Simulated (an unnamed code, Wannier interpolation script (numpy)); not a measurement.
# CoH: cost and accuracy of the Hall conductivities, part 2 of 3

Cheaper and tighter settings are run for CoH. Which results move, and what do they cost?

unnamed code; PBEsol, plane waves, spinors with spin–orbit coupling; Wannier interpolation.

So far, gauge-invariant spread (Å²): step 3 (the Wannier set) 10.1; step 6 (overlaps and projections) 10.4.

## (7) Interpolation on dense meshes

Level of this step: Wannier interpolation of PBEsol plane-wave DFT on spinors with spin-orbit coupling, norm-conserving fully relativistic potentials; rigid bands, intrinsic parts; majority spin along the axis (Wannier interpolation script (numpy)).

The script again builds its own model from the overlaps and sums it.

File berry.in:

```
seed = w
model = projections
fermi_energy = 18.05696
temperature = 200
threads = 2
electrons = 10
moments = -0.000 -0.000 1.208  0.000 0.000 0.436
meshes = 24 24 24  54 54 54  84 84 84
reduce_mesh = true
outer_window = 5.34 54.54
frozen_window = 5.34 21.06
subspace_iterations = 15
spread_steps = 150
start = atomic
broadening = 0.1
plane = -0.5 -0.0 -0.5  1 0 0  0 0 1
plane_points = 61
node_window = 0.2
node_mesh = 14
tight_binding_limit = true
bands_file = bands.tsv
path = 0 0 0  0.5 0 0.5  0.625 0.25 0.625  0.375 0.375 0.75  0 0 0  0.5 0.5 0.5
check_window = 1.5
```

Run with:

```
$ python berry.py berry.in
```

Numbers of over 12 decimals in the logs are rounded to 6 here.

What it wrote:

```text
Wannier interpolation of Berry-phase quantities

 bands 46, functions 20, k-points 216 (6 6 6), neighbours 8
 states in the outer window: 22 to 36; frozen: 10 to 12
 subspace: Omega_I = 12.3265 A^2 after 15 iterations; least singular value of the projections 8.89e-02; spread descent 16 steps; share on the trial orbitals 0.9959
 total spread 19.3521 A^2
   n      centre (A)                     spread (A^2)
   1    0.0000    0.0000    0.0000     1.4050
   2    0.0000    0.0000    0.0000     1.4237
   3    0.0000    0.0000    0.0000     1.8160
   4    0.0000    0.0000    0.0000     1.8362
   5    0.0000    0.0000    0.0000     1.8160
   6    0.0000    0.0000    0.0000     1.8362
[...]
sums are averaged over 16 operations of the point group (8 with time reversal)
 Fermi level of the model for 10 electrons at 200 K: 18.0759 eV (+19 meV from the typed one)

 bands on the path within 1.5 eV of the Fermi level: miss against the run's own, r.m.s. 16.8 meV, largest 169 meV (696 levels)
 model ready after 7 s

 anomalous Hall conductivity at the Fermi level (S/cm)
   mesh            T = 0: yz          zx          xy    |  T: yz          zx          xy       seconds   points summed
   24   24   24          0.0         0.0      -290.2  |         0.0         0.0      -374.9       4.6     13824
   54   54   54          0.0         0.0      -231.7  |         0.0         0.0      -283.3       5.3     16200
   84   84   84          0.0         0.0      -272.9  |         0.0         0.0      -275.2      17.1     52704
 mesh 24 24 24: spin Hall z:xy x:yz y:zx     142.4     533.7     525.3; orbital    3099.4    3174.5    3158.5; Nernst   0.000   0.000  -1.636
 mesh 54 54 54: spin Hall z:xy x:yz y:zx     116.9     497.9     467.0; orbital    3078.6    3166.5    3154.1; Nernst   0.000   0.000  -0.431
 mesh 84 84 84: spin Hall z:xy x:yz y:zx     117.2     487.3     474.1; orbital    3074.3    3164.6    3147.7; Nernst   0.000   0.000  -0.260
 without the off-diagonal position elements, mesh 54 54 54, at T:         0.0         0.0      -282.5
 largest part removed by the averaging on the shifted mesh 24 24 24 (noise of model and mesh): ahc 32, shc 112, ohc 55

 at the Fermi level, T = 200 K: states below 10.000, density of states 1.235 /eV a cell
 anomalous Nernst conductivity yz zx xy (A/(m K)):     0.000     0.000    -0.260
 plasma energies xx yy zz (eV):    6.171    6.171    6.169
 spin moment of the model (muB):    0.000    0.000    1.193
 orbital moment about the atoms (muB):   0.0000   0.0000   0.0475
 spin Hall conductivity ((hbar/e) S/cm); rows current, columns field
   x         0.0        0.0        0.0
             0.0        0.0      487.3
             0.0     -474.1        0.0
   y         0.0        0.0     -487.3
             0.0        0.0        0.0
           474.1        0.0        0.0
   z         0.0      117.2        0.0
          -117.2        0.0        0.0
             0.0        0.0        0.0
 orbital (atom-centred) Hall conductivity ((hbar/e) S/cm); rows current, columns field
   x         0.0        0.0        0.0
             0.0        0.0     3164.6
             0.0    -3147.7        0.0
   y         0.0        0.0    -3164.6
             0.0        0.0        0.0
          3147.7        0.0        0.0
   z         0.0     3074.3        0.0
         -3074.3        0.0        0.0
             0.0        0.0        0.0
[...]
curvature map on 61 x 61 points: largest |Omega| x y z (A^2)       49.7       54.4       78.0

 touching points of neighbouring bands within 0.2 eV: 13 found (2 s; the search isn't exhaustive)
    k (fractional)              lower band  E-EF (eV)  Chern number
  -0.0745  -0.4147  -0.4892        9       0.058 line or unresolved
  -0.4147  -0.0745  -0.4892        9       0.058 line or unresolved
  -0.2103   0.0866   0.2970       10      -0.147 line or unresolved
   0.0866  -0.2103   0.2970       10      -0.147 line or unresolved
   0.2103  -0.4927   0.2970       10      -0.147 line or unresolved
  -0.4927   0.2103   0.2970       10      -0.147 line or unresolved
   0.3617   0.3617   0.0000       10       0.167       -1
  -0.3458  -0.3458   0.0000       11       0.138       -1
  -0.2103   0.4927  -0.2970       10      -0.147 line or unresolved
   0.4927  -0.2103  -0.2970       10      -0.147 line or unresolved
  -0.3617  -0.3617   0.0000       10       0.167       +1
   0.2103  -0.0866  -0.2970       10      -0.147 line or unresolved
  -0.0866   0.2103  -0.2970       10      -0.147 line or unresolved

 done after 42 s
```

The job ended after 43 s (2 threads of Arm Neoverse V2, shared host; peak memory 0.34 GiB; 76 s of CPU time).

The model follows the run's bands within 1.5 eV of the Fermi energy to 17 meV r.m.s. and 169 meV at worst, inside the 50 and 400 meV that were set as limits.

On the meshes from coarse to fine the Hall conductivity along the spin axis at 200 K reads -375, -283 and -275 S/cm. The last step changes it by about 3 %.

On the meshes from coarse to fine the spin Hall component z:xy at 200 K reads 142, 117 and 117 (hbar/e) S/cm. The last step changes it by under 1 %.

## (8) Self-consistent run, the unnamed code

The chain is run anew with the cutoff, the self-consistent mesh, the Wannier mesh and the top of the frozen window raised together, so their effects aren't told apart.

Starting order: parallel moments, majority spin along (0.00, 0.00, 1.00).

File input.yaml:

```yaml
crystal:
  lattice:
    - [0.0, 1.84296171, 1.84296171]
    - [1.84296171, 0.0, 1.84296171]
    - [1.84296171, 1.84296171, 0.0]
  atoms:
    - { symbol: Co, position: [0.0, 0.0, 0.0], spin: 2.0, spin_axis: [0.0, 0.0, 1.0] }
    - { symbol: H, position: [0.5, 0.5, 0.5] }
kpoints:
  mp_grid: { grid: [12, 12, 12] }
  band_path:
    path:
      - [0.0, 0.0, 0.0]
      - [0.5, 0.0, 0.5]
      - [0.625, 0.25, 0.625]
      - [0.375, 0.375, 0.75]
      - [0.0, 0.0, 0.0]
      - [0.5, 0.5, 0.5]
    npoints: 15
scf:
  occupations: { method: fermi_dirac, width: 0.05 }
  n_extra_bands: 12
  max_iter: 120
hamiltonian:
  xc: pbesol
  pseudopotentials: { kind: nc_fr }
magnetization:
  noncollinear: true
  spin_orbit: true
basis:
  ecutwfc: 1310.0
output:
  write_bands: true
  eigenvalues: true
checkpoint:
  write: ck
```

Run with:

```
$ dft run input.yaml --threads 2 --pin off --max-ram 5120MiB --backend cpu --events-out ev --progress --plain --runs-dir out
```

What it wrote:

```text
[...]
Crystal: 2 atoms, lattice volume = 12.519 Å³
Basis set: ecut = 1310 eV, 1363 PW (Γ)
Bands: 30, of which v1, the nominal top of the filled ones, is band 18 counted from 1 (17 counted from 0)
Symmetry: 8 space group operations + 8 with time reversal
[...]
k-points: 163 of 1728 (time reversal used)
Projection manifold: j_resolved (fully-relativistic pseudo-atomic orbitals)
[...]
k-point 0: bands = [... 14 lower, 16.4474, 16.6330, 16.6465, 16.6844, 17.5973, 17.6007, 32.9662, 33.0000, ... 8 higher]
  k-point 1: bands = [... 14 lower, 16.4164, 16.5614, 16.6882, 16.7300, 17.5557, 17.5660, 31.7548, 31.7753, ... 8 higher]
  k-point 2: bands = [... 14 lower, 16.3927, 16.3999, 16.7592, 16.8250, 17.5226, 17.5592, 29.2624, 29.3193, ... 8 higher]
  k-point 162: bands = [... 14 lower, 17.3932, 18.3639, 18.3643, 18.3805, 18.7604, 18.8512, 21.9360, 22.7896, ... 8 higher]
[key lines of the parts left out:]
SCF converged after 13 iterations
Magnetization: |M| = 1.1584 μB,  M = (-0.0000, +0.0000, +1.1584) μB
Free energy (F): -4173.854288 eV
Fermi energy:    18.058087 eV
```

Run time: 48 s. Hardware: 2 threads; peak memory 0.62 GiB.

Numbers from this step:

| Quantity | Value |
| --- | --- |
| Fermi energy | 18.06 eV |
| magnetization | 1.158 μB |

The run ends ferromagnetic, in the typed pattern.

Against the run before, the free energy moves by -61 meV an atom.

## (9) Wannier functions

The Wannier step is made anew for this run.

Trial orbitals: Co 4s, Co 4p, Co 3d and H 1s (20 spinor functions). The windows are counted from the Fermi energy of the run before: outer to 48.0 eV above it, frozen to 4.0 eV.

input.yaml, the sections that differ from step 8:

```yaml
kpoints:
  mp_grid: { grid: [12, 12, 12] }
checkpoint:
  read: ck
  post_process_only: true
output:
  wannier:
    kmesh: [8, 8, 8]
    projections:
      - { species: Co, l: s, shell: 4 }
      - { species: Co, l: p, shell: 4 }
      - { species: Co, l: d, shell: 3 }
      - { species: H, l: s, shell: 1 }
    seedname: w
    disentanglement:
      window: [5.33, 66.06]
      frozen_window: [5.33, 22.06]
      conv_tol: 1.0e-07
      mix: 1.0
    minimise: true
    conv_tol: 1.0e-05
    max_iter: 1500
    write_tb: true
    ahc: { kmesh: [24, 24, 24], sigma_tolerance_s_per_cm: 50.0 }
# crystal, scf, hamiltonian, magnetization, basis: as in step 8
```

What it wrote:

```text
Co: the file doesn't list 4p, so it is added from the neutral free atom
[...]
Crystal: 2 atoms, lattice volume = 12.519 Å³
Basis set: ecut = 1310 eV, 1363 PW (Γ)
Bands: 30, of which v1, the nominal top of the filled ones, is band 18 counted from 1 (17 counted from 0)
Symmetry: 8 space group operations + 8 with time reversal
[...]
k-points: 163 of 1728 (time reversal used)
[...]
k-point 0: bands = [... 14 lower, 16.4474, 16.6330, 16.6465, 16.6844, 17.5973, 17.6007, 32.9662, 33.0000, ... 8 higher]
  k-point 1: bands = [... 14 lower, 16.4164, 16.5614, 16.6882, 16.7300, 17.5557, 17.5660, 31.7548, 31.7753, ... 8 higher]
  k-point 2: bands = [... 14 lower, 16.3927, 16.3999, 16.7592, 16.8250, 17.5226, 17.5592, 29.2624, 29.3193, ... 8 higher]
  k-point 162: bands = [... 14 lower, 17.3932, 18.3639, 18.3643, 18.3805, 18.7604, 18.8512, 21.9360, 22.7896, ... 8 higher]
[...]
[key lines of the parts left out:]
Magnetization: |M| = 1.1584 μB,  M = (+0.0000, -0.0000, +1.1584) μB
Free energy (F): -4173.854288 eV
Fermi energy:    18.058087 eV
```

The job ended after 97 s (2 threads; peak memory 1.4 GiB; 3.1 min of CPU time).

Read from the output:

```
gauge-invariant spread                         : 10.58 Å²
total spread                                   : 13.45 Å²
line searches of the spread                    : 59
subspace iterations                            : 59
mean miss of frozen states between mesh points : 0.002999 eV
```

The run warns that some states missed the solver's threshold; the test on the path below shows whether that reached the model.

(Part 2 of 3 ends here.)

[Logs and program files are shortened in this print: banners, set-up blocks, solver, clock and traceback lines can be left out without a mark of their own.]

[Logs are printed without paths, hosts, clocks, repeated set-up lines and the standing remarks that a program may print on its own settings, such as how far it seeks lower states.]

[Hosts, paths, dates, database ids (printed as entryN), source tags and the programs' standing remarks are cut or masked in the printed files.]

[Where a cell is said to come from a database of computed structures, the database is the Materials Project.]

[Lattice constants of own cells that a recipe calls measured were typed without a cited source.]
